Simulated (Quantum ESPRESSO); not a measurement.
# Collinear magnetic orders of Rb2MnF4 with Quantum ESPRESSO, part 3 of 3

Aim: find out which collinear order of Rb2MnF4 costs least.

Quantum ESPRESSO 7.5; PBE with U = 4 eV on Mn d (ortho-atomic projectors); plane waves with GBRV 1.5 PBE potentials, no spin-orbit coupling.

So far, absolute magnetization (μB): step 2 (start 1: ferro +) 5.01.

## 4. Run 3 (antiferro q=(0,1/2,0) +−)

This order needs a doubled cell of 14 atoms.

File pw.in:

```
&CONTROL
  calculation = 'scf'
  prefix = 'pwscf'
  outdir = './tmp'
  pseudo_dir = './pseudo'
  disk_io = 'nowf'
/
&SYSTEM
  ibrav = 0
  celldm(1) = 8
  nat = 14
  ntyp = 4
  ecutwfc = 40
  ecutrho = 280
  nbnd = 79
  occupations = 'smearing'
  smearing = 'fd'
  degauss = 0.00367493
  nspin = 2
  starting_magnetization(1) = 0
  starting_magnetization(2) = 0.3
  starting_magnetization(3) = -0.3
  starting_magnetization(4) = 0
/
&ELECTRONS
  conv_thr = 2.8d-08
  electron_maxstep = 150
  mixing_beta = 0.3
/
ATOMIC_SPECIES
Rb     85.4678 rb_pbe_v1.uspp.F.UPF
Mn1    54.9380 mn_pbe_v1.5.uspp.F.UPF
Mn2    54.9380 mn_pbe_v1.5.uspp.F.UPF
F      18.9984 f_pbe_v1.4.uspp.F.UPF
CELL_PARAMETERS alat
  -0.4960531077143    0.4960531077143    1.6263455460061
   0.9921062154285   -0.9921062154285    3.2526910920121
   0.4960531077143    0.4960531077143   -1.6263455460061
ATOMIC_POSITIONS crystal
Rb      0.3536892100    0.1768446050    0.0000000000
Rb      0.3536892100    0.6768446050    0.0000000000
Rb      0.6463107900    0.3231553950    0.0000000000
Rb      0.6463107900    0.8231553950    0.0000000000
Mn1     0.0000000000    0.0000000000    0.0000000000
Mn2     0.0000000000    0.5000000000    0.0000000000
F       0.1527466900    0.0763733450    0.0000000000
F       0.1527466900    0.5763733450    0.0000000000
F       0.8472533100    0.4236266550    0.0000000000
F       0.8472533100    0.9236266550    0.0000000000
F       0.5000000000    0.0000000000    0.5000000000
F       0.5000000000    0.5000000000    0.5000000000
F       0.0000000000    0.2500000000    0.5000000000
F       0.0000000000    0.7500000000    0.5000000000
K_POINTS automatic
8 4 8 0 0 0
HUBBARD {ortho-atomic}
U Mn1-3d 4.0000
U Mn2-3d 4.0000
```

On the command line:

```console
OMP_NUM_THREADS=1 mpirun -n 4 pw.x -nk 4 -in pw.in > pw.out
```

What it wrote:

```text
     [... lines left out ...]
Program PWSCF v.7.5 starts
     [... lines left out ...]
     number of atoms/cell      =           14
     [... lines left out ...]
     number of electrons       =       122.00
     number of Kohn-Sham states=           79
     kinetic-energy cutoff     =      40.0000  Ry
     charge density cutoff     =     280.0000  Ry
     scf convergence threshold =      2.8E-08
     [... lines left out ...]
      4 Sym. Ops., with inversion, found
     [... lines left out ...]
     number of k points=    78  Fermi-Dirac smearing, width (Ry)=  0.0037
     [... lines left out ...]
     iteration # 11     ecut=    40.00 Ry     beta= 0.30
     [... lines left out ...]
     Magnetic moment per site  (integrated on atomic sphere of radius R)
     atom   1 (R=0.270)  charge=  7.0140  magn=  0.0005
     atom   2 (R=0.270)  charge=  7.0140  magn= -0.0005
     atom   3 (R=0.270)  charge=  7.0140  magn= -0.0005
     atom   4 (R=0.270)  charge=  7.0140  magn=  0.0005
     atom   5 (R=0.205)  charge= 12.3460  magn=  4.2180
     atom   6 (R=0.205)  charge= 12.3460  magn= -4.2180
     atom   7 (R=0.205)  charge=  6.6728  magn=  0.0289
     atom   8 (R=0.205)  charge=  6.6728  magn= -0.0289
     atom   9 (R=0.205)  charge=  6.6728  magn= -0.0289
     atom  10 (R=0.205)  charge=  6.6728  magn=  0.0289
     atom  11 (R=0.205)  charge=  6.7105  magn=  0.0533
     atom  12 (R=0.205)  charge=  6.7105  magn= -0.0533
     atom  13 (R=0.205)  charge=  6.7104  magn=  0.0000
     atom  14 (R=0.205)  charge=  6.7104  magn=  0.0000
     [... lines left out ...]
     Tr[ns(  5)] (up, down, total) =   4.98236  0.22099  5.20334
     [... lines left out ...]
     Tr[ns(  6)] (up, down, total) =   0.22099  4.98236  5.20334
     [... lines left out ...]
     the Fermi energy is     6.7589 ev
!    total energy              =   -1025.31002096 Ry
     estimated scf accuracy    <          7.9E-09 Ry
     smearing contrib. (-TS)   =      -0.00000000 Ry
     [... lines left out ...]
     total magnetization       =     0.00 Bohr mag/cell
     absolute magnetization    =     9.90 Bohr mag/cell
     convergence has been achieved in  11 iterations
```

It took 18 min on 4 MPI ranks of Intel Xeon 6975P-C (Granite Rapids), shared host; peak memory 3.1 GiB.

Spin moment in the atom's sphere by atom:

```tsv
atom	spin moment in the atom's sphere (μB)
Rb1	0.00
Rb2	0.00
Rb3	0.00
Rb4	0.00
Mn5	4.22
Mn6	-4.22
F7	0.03
F8	-0.03
F9	-0.03
F10	0.03
F11	0.05
F12	-0.05
F13	0.00
F14	0.00
```

Numbers from this step:

| Quantity | Value |
| --- | --- |
| smearing term TS | 2.17e-11 eV |
| magnetization | 0 μB |
| absolute magnetization | 9.903 μB |
| final state | antiferromagnetic |

## 5. Start 4: no spin polarisation

File pw.in:

```
&CONTROL
  calculation = 'scf'
  prefix = 'pwscf'
  outdir = './tmp'
  pseudo_dir = './pseudo'
  disk_io = 'nowf'
/
&SYSTEM
  ibrav = 0
  celldm(1) = 8
  nat = 7
  ntyp = 3
  ecutwfc = 40
  ecutrho = 280
  nbnd = 42
  occupations = 'smearing'
  smearing = 'fd'
  degauss = 0.00367493
/
&ELECTRONS
  conv_thr = 1.4d-08
  electron_maxstep = 150
  mixing_beta = 0.3
/
ATOMIC_SPECIES
Rb     85.4678 rb_pbe_v1.uspp.F.UPF
Mn     54.9380 mn_pbe_v1.5.uspp.F.UPF
F      18.9984 f_pbe_v1.4.uspp.F.UPF
CELL_PARAMETERS alat
  -0.4960531077143    0.4960531077143    1.6263455460061
   0.4960531077143   -0.4960531077143    1.6263455460061
   0.4960531077143    0.4960531077143   -1.6263455460061
ATOMIC_POSITIONS crystal
Rb      0.3536892100    0.3536892100    0.0000000000
Rb      0.6463107900    0.6463107900    0.0000000000
Mn      0.0000000000    0.0000000000    0.0000000000
F       0.1527466900    0.1527466900    0.0000000000
F       0.8472533100    0.8472533100    0.0000000000
F       0.5000000000    0.0000000000    0.5000000000
F       0.0000000000    0.5000000000    0.5000000000
K_POINTS automatic
8 8 8 0 0 0
HUBBARD {ortho-atomic}
U Mn-3d 4.0000
```

What it wrote:

```text
     [... lines left out ...]
Program PWSCF v.7.5 starts
     [... lines left out ...]
     number of atoms/cell      =            7
     [... lines left out ...]
     number of electrons       =        61.00
     number of Kohn-Sham states=           42
     kinetic-energy cutoff     =      40.0000  Ry
     charge density cutoff     =     280.0000  Ry
     scf convergence threshold =      1.4E-08
     [... lines left out ...]
     16 Sym. Ops., with inversion, found
     [... lines left out ...]
     number of k points=    59  Fermi-Dirac smearing, width (Ry)=  0.0037
     [... lines left out ...]
     iteration # 12     ecut=    40.00 Ry     beta= 0.30
     [... lines left out ...]
     Tr[ns(  3)] =   5.45223
     [... lines left out ...]
     the Fermi energy is     6.0311 ev
!    total energy              =    -512.32160780 Ry
     estimated scf accuracy    <          2.4E-09 Ry
     smearing contrib. (-TS)   =      -0.00218314 Ry
     [... lines left out ...]
     convergence has been achieved in  12 iterations
```

Run time: 94 s. Hardware: 4 MPI ranks; peak memory 0.79 GiB; 6.2 min of CPU time.

Numbers from this step:

* smearing term TS: 0.02970 eV
* final state: non-magnetic (no spin polarisation)

## 6. Ranking

An order is kept where moments of 0.15 μB or more survive with the typed signs; meshes match where a doubled cell samples the same k points as the first cell.

Orders:

```tsv
start	final state	typed order kept	energy over the lowest (meV a seeded atom)	largest site moment (μB)	net moment (μB a cell of the first run)	mesh matched	CPU time (s)
ferro +	ferromagnetic	yes	21.05	4.225	5	yes	778
antiferro q=(0,0,1/2) +-	antiferromagnetic	yes	0	4.211	0	yes	2532
antiferro q=(0,1/2,0) +-	antiferromagnetic	yes	10.18	4.218	0	yes	4221
no spin polarisation	non-magnetic	-	4546	0	0	yes	372.6
```

## 7. A Heisenberg model

E = −Σ J e·e over ordered pairs of unit vectors, so each pair counts twice. As many shells are taken as there are differences of energy, so the couplings are solved for and no residual tests the model; further shells are folded in, and shells whose pairs keep their relative signs in all orders cancel and are not probed. Couplings from the energies:

```tsv
pair	distance (Å)	neighbours an atom	J (meV)
Mn-Mn	4.2	4	-2.632
Mn-Mn	5.94	4	-0.04324
```

## 8. Occupations of the corrected shells in the lowest state

Occupations of the Hubbard shells:

```tsv
block	type	shell	spin	electrons	occupation numbers
5	Mn1	3d	up	4.982	0.994 0.995 0.997 0.998 0.998
5	Mn1	3d	down	0.2257	0.023 0.024 0.024 0.075 0.079
6	Mn2	3d	up	0.2257	0.023 0.024 0.024 0.075 0.079
6	Mn2	3d	down	4.982	0.994 0.995 0.997 0.998 0.998
```

## 9. What came out

```
lowest state found                                                     : antiferromagnetic (from antiferro q=(0,0,1/2) +-)
largest site moment                                                    : 4.21 μB
next state with moments                                                : antiferromagnetic, 10.2 meV a seeded atom higher
state without moments (under the same U)                               : 4546 meV a seeded atom higher
J of the weightiest shell (Mn-Mn, 4.20 Å; E = −Σ J e·e, ordered pairs) : -2.63 meV
```

In words: Under a U the spinless run pays the Hubbard penalty of a partly filled shell, so its energy overstates what forming the moments gains. The largest moment changes by 0.34 % between the kept orders, as for well localised moments. Only these 4 starts were compared; other wavevectors, canted and longer-period orders were not.

[Logs and program files are shortened in this print: banners, set-up blocks, solver, clock and traceback lines can be left out without a mark of their own.]

[Logs are printed without paths, hosts, clocks, repeated set-up lines and the standing remarks that a program may print on its own settings, such as how far it seeks lower states.]

[Hosts, paths, dates, database ids (printed as entryN), source tags and the programs' standing remarks are cut or masked in the printed files.]

[Where a cell is said to come from a database of computed structures, the database is the Materials Project.]
